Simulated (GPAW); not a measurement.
# How PbSe (Clausthalite) absorbs and reflects light

Aim: the dielectric function of PbSe (Clausthalite), and the optical constants that follow from it.

Calculated with GPAW 26.7.0; DFT, PBE, plane-wave PAW (GPAW data sets), scalar-relativistic, RPA, optical limit.

## Step 1: Starting point

The structure is cubic, space group Fm-3m (No. 225). The conventional cell has a = 6.121 Å, b = 6.121 Å, c = 6.121 Å, α = 90.00°, β = 90.00°, γ = 90.00°. Nearest to Pb lie 6 Se at 3.06 Å. Nearest to Se lie 6 Pb at 3.06 Å. Farther neighbours and most contacts between anions are not listed.

As a file:

```cif
data_structure
_symmetry_space_group_name_H-M 'P 1'
_symmetry_Int_Tables_number 1
_cell_length_a 4.3284
_cell_length_b 4.3284
_cell_length_c 4.3284
_cell_angle_alpha 60.000
_cell_angle_beta 60.000
_cell_angle_gamma 60.000
_cell_volume 57.34
loop_
_atom_site_label
_atom_site_type_symbol
_atom_site_fract_x
_atom_site_fract_y
_atom_site_fract_z
_atom_site_occupancy
Pb1 Pb 0.00000 0.00000 0.00000 1
Se2 Se 0.50000 0.50000 0.50000 1
```

## Step 2: Dielectric function, RPA

Transitions between filled and empty bands, summed over the zone, give the optical response, so mesh, band count and broadening shape it.

The induced potential is part of this response.

df.py reads:

```python
from gpaw.response.df import DielectricFunction

df = DielectricFunction('full.gpw', frequencies={'type': 'nonlinear', 'domega0': 0.03, 'omega2': 8},
                        ecut=50,
                        eta=0.15,
                        nbands=38,
                        txt='df.txt')
for direction in ['x']:
    df.get_dielectric_function(xc='RPA', direction=direction, filename=f'df_{direction}.csv')
```

Run with:

```sh
$ OMP_NUM_THREADS=1 python df.py
```

Output:

```text
Using integrator: PointIntegrator
NonLinearFrequencyDescriptor(from 0.000 to 49.845 eV, 465 points)
Nonperiodic BCs:  [False False False]
Using integrator: PointIntegrator
NonLinearFrequencyDescriptor(from 0.000 to 49.845 eV, 465 points)
Nonperiodic BCs:  [False False False]

Calculating chi0 body with:
    Ground state adapter containing:
    Number of spins: 1
    Number of kpoints: 1000
    Number of irreducible kpoints: 47
    Number of completely occupied states: 10
    Number of partially occupied states: 10

    Linear response parametrization:
    q_c: [0.0, 0.0, 0.0]
    Number of frequency points: 465
    Planewave cutoff: 50.0
    Number of bands: 38
    Number of planewaves: 59
    Broadening (eta): 0.15

Integrating chi0 body.

Symmetries of q_c:
    Direct symmetries (Uq -> q): 48
    Indirect symmetries (TUq -> q): 0
In total 48 allowed symmetries.

47 groups of equivalent kpoints. 95.3% reduction.

Integral kind: spectral function

Calculating chi0 optical extensions with:
    Ground state adapter containing:
    Number of spins: 1
    Number of kpoints: 1000
    Number of irreducible kpoints: 47
    Number of completely occupied states: 10
    Number of partially occupied states: 10

    Linear response parametrization:
    Number of frequency points: 465
    Planewave cutoff: 50.0
    Number of bands: 38
    Number of planewaves: 59
    Broadening (eta): 0.15
Integrating chi0 head and wings.

Symmetries of q_c:
    Direct symmetries (Uq -> q): 48
    Indirect symmetries (TUq -> q): 0
In total 48 allowed symmetries.

47 groups of equivalent kpoints. 95.3% reduction.

Integral kind: spectral function wings
```

Run time: 8.6 s. Hardware: 1 thread of AMD EPYC 9R14 (Zen 4), shared host; peak memory 0.31 GiB.

This step gave:

* electronic dielectric constant ε∞, mean over x, y and z (by symmetry where fewer were run): 27.40
* main peak of Im epsilon, first axis: 2.391 eV

Some rows of df_x.csv (energy; Re and Im without local fields; Re and Im with them):

```text
0.000000, 29.189474, 0.000000, 27.400599, 0.000000
0.460735, 20.177591, 3.103563, 18.440933, 3.034439
0.943989, 25.892161, 3.151176, 23.807059, 2.915057
1.451455, 25.950858, 11.887645, 23.740083, 11.117419
1.984998, 33.287208, 23.463780, 30.129005, 20.666185
2.546682, -11.522785, 39.527854, -9.182160, 38.565457
3.138794, -2.901358, 20.344231, -2.498552, 18.623256
3.763875, -11.900678, 12.992933, -10.968408, 13.290585
4.424758, -5.645976, 5.256502, -5.645941, 4.999397
5.124608, -3.230585, 3.849682, -3.377252, 3.588126
5.866977, -1.713475, 2.815414, -2.110358, 2.497798
6.655862, -0.553046, 2.932059, -1.026207, 2.321887
7.495775, -0.009640, 3.390328, -0.354401, 2.316636
8.391833, -1.155468, 3.204541, -0.771334, 2.405361
9.349861, -1.152066, 2.220768, -0.905498, 1.673179
10.376517, -0.988394, 1.767781, -0.542119, 1.264236
11.479449, -0.719200, 1.492898, -0.178708, 1.131107
12.667487, -0.639240, 0.964049, -0.181522, 0.914227
13.950874, -0.340093, 0.532083, -0.183157, 0.585230
```

Values under the direct gap are tails of Lorentzian lines. The Im ε, E ∥ x by photon energy; read off at these points:

| photon energy (eV) | Im ε, E ∥ x |
| --- | --- |
| 0.00 | 0 |
| 0.24 | 7.94 |
| 0.50 | 2.57 |
| 1.00 | 3.60 |
| 1.50 | 11.1 |
| 2.00 | 21.2 |
| 2.39 | 50.2 |
| 2.50 | 43.5 |
| 3.00 | 16.5 |
| 3.50 | 17.5 |
| 4.00 | 7.00 |
| 4.50 | 4.99 |
| 5.00 | 3.52 |
| 5.50 | 3.05 |
| 6.00 | 2.40 |
| 6.50 | 2.36 |
| 7.00 | 2.64 |
| 7.50 | 2.32 |
| 8.00 | 2.79 |
| 8.50 | 2.49 |
| 9.00 | 1.97 |
| 9.50 | 1.57 |
| 10.00 | 1.69 |
| 10.50 | 1.32 |
| 11.00 | 1.29 |
| 11.50 | 1.16 |
| 12.00 | 1.06 |
| 12.50 | 0.963 |
| 13.00 | 1.07 |
| 13.50 | 0.868 |

Table of Re ε, E ∥ x by photon energy:

| photon energy (eV) | Re ε, E ∥ x |
| --- | --- |
| 0.0 | 27.4 |
| 0.5 | 18.8 |
| 1.0 | 24.6 |
| 1.5 | 23.6 |
| 2.0 | 30.0 |
| 2.5 | -5.41 |
| 3.0 | -3.61 |
| 3.5 | -6.58 |
| 4.0 | -9.29 |
| 4.5 | -5.17 |
| 5.0 | -3.68 |
| 5.5 | -2.76 |
| 6.0 | -1.84 |
| 6.5 | -1.23 |
| 7.0 | -0.893 |
| 7.5 | -0.347 |
| 8.0 | -0.670 |
| 8.5 | -0.882 |
| 9.0 | -0.897 |
| 9.5 | -0.712 |
| 10.0 | -0.738 |
| 10.5 | -0.473 |
| 11.0 | -0.443 |
| 11.5 | -0.185 |
| 12.0 | -0.331 |
| 12.5 | -0.252 |
| 13.0 | -0.238 |
| 13.5 | -0.425 |

Values under the direct gap are tails of Lorentzian lines. Loss function −Im 1/ε at q → 0, E ∥ x against energy loss; read off at these points:

energy loss (eV), loss function −Im 1/ε at q → 0, E ∥ x and a bar:
```
     0.00       0.00 
     0.50       0.01 
     1.00       0.01 
     1.50       0.02 
     2.00       0.02 
     2.50       0.02 #
     3.00       0.06 ##
     3.50       0.05 #
     4.00       0.05 #
     4.50       0.10 ###
     5.00       0.14 ####
     5.50       0.18 #####
     6.00       0.26 #######
     6.50       0.33 ##########
     7.00       0.34 ##########
     7.50       0.42 ############
     8.00       0.34 ##########
     8.50       0.36 ##########
     9.00       0.42 ############
     9.50       0.53 ###############
    10.00       0.50 ##############
    10.50       0.67 ###################
    11.00       0.69 ####################
    11.40       0.91 ##########################
    11.50       0.84 ########################
    12.00       0.86 #########################
    12.50       0.97 ############################
    12.67       1.05 ##############################
    13.00       0.89 #########################
    13.50       0.93 ##########################
```

The reflectivity at normal incidence, E ∥ x by photon energy; read off at these points:

photon energy (eV), reflectivity at normal incidence, E ∥ x (%) and a bar from the least value:
```
    0.000       46.1 ###############
    0.250       43.9 ##############
    0.500       39.3 ###########
    0.750       41.6 ############
    1.000       44.5 ##############
    1.250       46.3 ###############
    1.500       46.2 ###############
    1.750       47.8 ################
    2.000       53.1 ###################
    2.250       60.3 #######################
    2.500       67.3 ############################
    2.585       67.9 ############################
    2.750       63.6 #########################
    3.000       55.3 ####################
    3.250       57.5 ######################
    3.500       60.0 #######################
    3.750       67.0 ###########################
    3.936       71.5 ##############################
    4.000       70.7 ##############################
    4.250       65.1 ##########################
    4.500       60.6 ########################
    4.750       62.0 ########################
    5.000       56.8 #####################
    5.250       53.9 ####################
    5.500       51.3 ##################
    5.750       50.2 #################
    6.000       44.7 ##############
    6.250       38.0 ##########
    6.500       36.7 ##########
    6.750       31.9 #######
    7.000       32.1 #######
    7.250       29.5 #####
    7.500       25.2 ###
    7.750       26.5 ####
    8.000       29.7 #####
    8.250       33.1 #######
    8.500       32.0 #######
    8.704       35.0 #########
    8.750       34.8 ########
    9.000       33.1 #######
    9.250       34.2 ########
    9.500       31.4 ######
    9.750       28.8 #####
   10.000       31.3 ######
   10.165       34.4 ########
   10.250       33.2 #######
   10.500       27.6 ####
   10.750       27.3 ####
   11.000       27.1 ####
   11.250       29.6 #####
   11.500       21.4 #
   11.750       25.6 ###
   12.000       25.7 ###
   12.250       24.0 ##
   12.500       24.1 ##
   12.750       20.5 
   13.000       23.1 ##
   13.250       24.9 ###
   13.500       30.8 ######
   13.686       34.4 ########
   13.750       32.6 #######
```

The refractive index n and extinction k by photon energy:

| photon energy (eV) | n | k |
| --- | --- | --- |
| 0.0 | 5.23 | 0 |
| 0.5 | 4.34 | 0.295 |
| 1.0 | 4.98 | 0.362 |
| 1.5 | 4.98 | 1.12 |
| 2.0 | 5.77 | 1.84 |
| 2.5 | 4.38 | 4.97 |
| 3.0 | 2.57 | 3.20 |
| 3.5 | 2.46 | 3.56 |
| 4.0 | 1.08 | 3.23 |
| 4.5 | 1.00 | 2.49 |
| 5.0 | 0.840 | 2.09 |
| 5.5 | 0.823 | 1.85 |
| 6.0 | 0.769 | 1.56 |
| 6.5 | 0.846 | 1.39 |
| 7.0 | 0.972 | 1.36 |
| 7.5 | 1.00 | 1.16 |
| 8.0 | 1.05 | 1.33 |
| 8.5 | 0.938 | 1.33 |
| 9.0 | 0.796 | 1.24 |
| 9.5 | 0.712 | 1.10 |
| 10.0 | 0.745 | 1.14 |
| 10.5 | 0.681 | 0.968 |
| 11.0 | 0.679 | 0.951 |
| 11.5 | 0.702 | 0.823 |
| 12.0 | 0.624 | 0.849 |
| 12.5 | 0.610 | 0.790 |
| 13.0 | 0.655 | 0.817 |
| 13.5 | 0.520 | 0.834 |

From ε follow the optical constants at some laser and lamp lines:

| wavelength (nm) | n | k | R (%) | 1/α |
| --- | --- | --- | --- | --- |
| 1064 | 5.15 | 0.722 | 46.3 | 117 nm |
| 800 | 4.99 | 1.116 | 46.2 | 57 nm |
| 633 | 5.76 | 1.679 | 52.5 | 30 nm |
| 532 | 5.99 | 4.005 | 63.1 | 11 nm |
| 405 | 2.74 | 3.132 | 53.9 | 10 nm |
| 248 | 0.84 | 2.095 | 56.8 | 9.4 nm |
| 193 | 0.84 | 1.434 | 38.3 | 11 nm |

Below the direct gap, k and the depth come from the tails of the Lorentzian lines, not from transitions.

## Step 3: Outcome

| Property | Result |
| --- | --- |
| electronic dielectric constant ε∞, mean over x, y and z (by symmetry where fewer were run) (RPA) | 27.4 |
| main peak of Im epsilon, first axis | 2.39 eV |

At this level (PBE, RPA) PbSe has ε∞ = 27.4 and n = 4.69 at 1550 nm, and Im ε peaks at 2.4 eV. Local fields change the static value along x from 29.19 to 27.40 (-6 %). Distinct maxima of Im ε, read by a parabola through the highest points, lie at 0.25 eV (8.0), 2.39 eV (50) and 3.19 eV (19). Excitons and phonon-assisted transitions are missing; PBE gaps are as a rule too small, which pulls the onset down and ε∞ up, while the missing spin-orbit coupling works the other way with such heavy atoms. Spin-orbit coupling is left out although heavy atoms are present. The sum runs over mesh points, so small or evenly spaced maxima can still be ripples of the mesh.

[Machine, clock and banner lines and Python warnings are left out of the logs.]

[Logs are printed without paths, hosts, clocks, repeated set-up lines and the standing remarks that a program may print on its own settings, such as how far it seeks lower states.]

[Hosts, paths, dates, database ids (printed as entryN), source tags and the programs' standing remarks are cut or masked in the printed files.]
